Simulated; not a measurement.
System: CsH, space group Pm-3m.

```xyz
2
Lattice="3.6386 0.0000 0.0000 0.0000 3.6386 0.0000 0.0000 0.0000 3.6386" Properties=species:S:1:pos:R:3 pbc="T T T"
Cs    0.0000    0.0000    0.0000
H     1.8193    1.8193    1.8193
```

Method: DFT LDA, scalar-relativistic, plane waves, PAW. Run with cutoff 420 eV, 10×10×10 k-mesh, Fermi-Dirac occupations, smearing width 0.05 eV, charge 0 e/cell, 2×2×2 q-mesh. Spin–orbit coupling is left out, which can shift and split bands of the heavier elements.

LO-TO term included.

Q: Give the phonon branches at this level of theory.

With 2 atoms in the cell there are 6 branches, three of them acoustic and zero at Γ. The masses differ by a factor of 131.9 (Cs against H): the 3 top branches, three for each H, split off, and on this path no mode lies between 96 and 404 cm⁻¹. The highest branch reaches 722 cm⁻¹ on this path, at X. No branch goes imaginary on this path.

LO-TO term included. Phonon branches along the path, in cm⁻¹:

```csv
point,branch 1,branch 2,branch 3,branch 4,branch 5,branch 6
Γ,0,0,0,416,416,709
halfway,25,25,68,458,458,716
X,32,32,96,498,498,722
halfway,30,66,91,453,503,612
M,28,86,86,404,493,493
halfway,28,64,70,456,497,654
Γ,0,0,0,416,416,709
halfway,62,62,69,487,487,616
R,80,80,80,573,573,573
halfway,62,64,87,478,520,571
X,32,32,96,498,498,722
jump to R,80,80,80,573,573,573
halfway,60,83,83,497,534,534
M,28,86,86,404,493,493
```

The phonon branches as a text plot (rows in cm⁻¹):

```
    707 |*********             ******                   **
    677 |         *           *      **                *
    647 |          *         *         *              *
    617 |                  **           *            *
    587 |           *     *              **   **
    557 |            *                     ***  *****     ***
    527 |             *  *                 *      ***       **
    497 |     *****************         ***        * *****   ****
    466 |   **    **         ***     ***            ***
    436 | **        **   ****  *** **                         **
    406 |*            ***        **                             *
    376 |
    346 |
    316 |
    286 |
    256 |
    226 |
    196 |
    166 |
    135 |
    105 |      *****                                  ****
     75 |   ***     **********         ***************    *******
     45 |  *   *****          ***   ****             *****   ****
     15 |******     ****************
         Γ      X      M          Γ            R        X|R     M
```

Measured cost of this study's runs, whether or not they are used above (LDA, CsH, 2 atoms, cutoff 420 eV), all on 4 threads of Arm Neoverse V2, shared host:

| run | charge | k-mesh | q-mesh | runs | wall time |
| --- | --- | --- | --- | --- | --- |
| SCF | -0.3 to +0.3 | 6×6×6 to 10×10×10 | – | 8 | 0.35 to 0.91 s each |
| cell relaxation | 0 to +0.12 | 8×8×8 to 10×10×10 | – | 4 | 0.83 to 2.9 s each |
| DFPT phonons | -0.3 to +0.3 | 10×10×10 | 2×2×2 | 7 | 16 to 21 s each |

[Launcher and loader lines and one remark on files are left out of these logs.]

[Logs are printed without paths, hosts, clocks, repeated set-up lines and the standing remarks that a program may print on its own settings, such as how far it seeks lower states.]

[Hosts, paths, dates, database ids (printed as entryN), source tags and the programs' standing remarks are cut or masked in the printed files.]
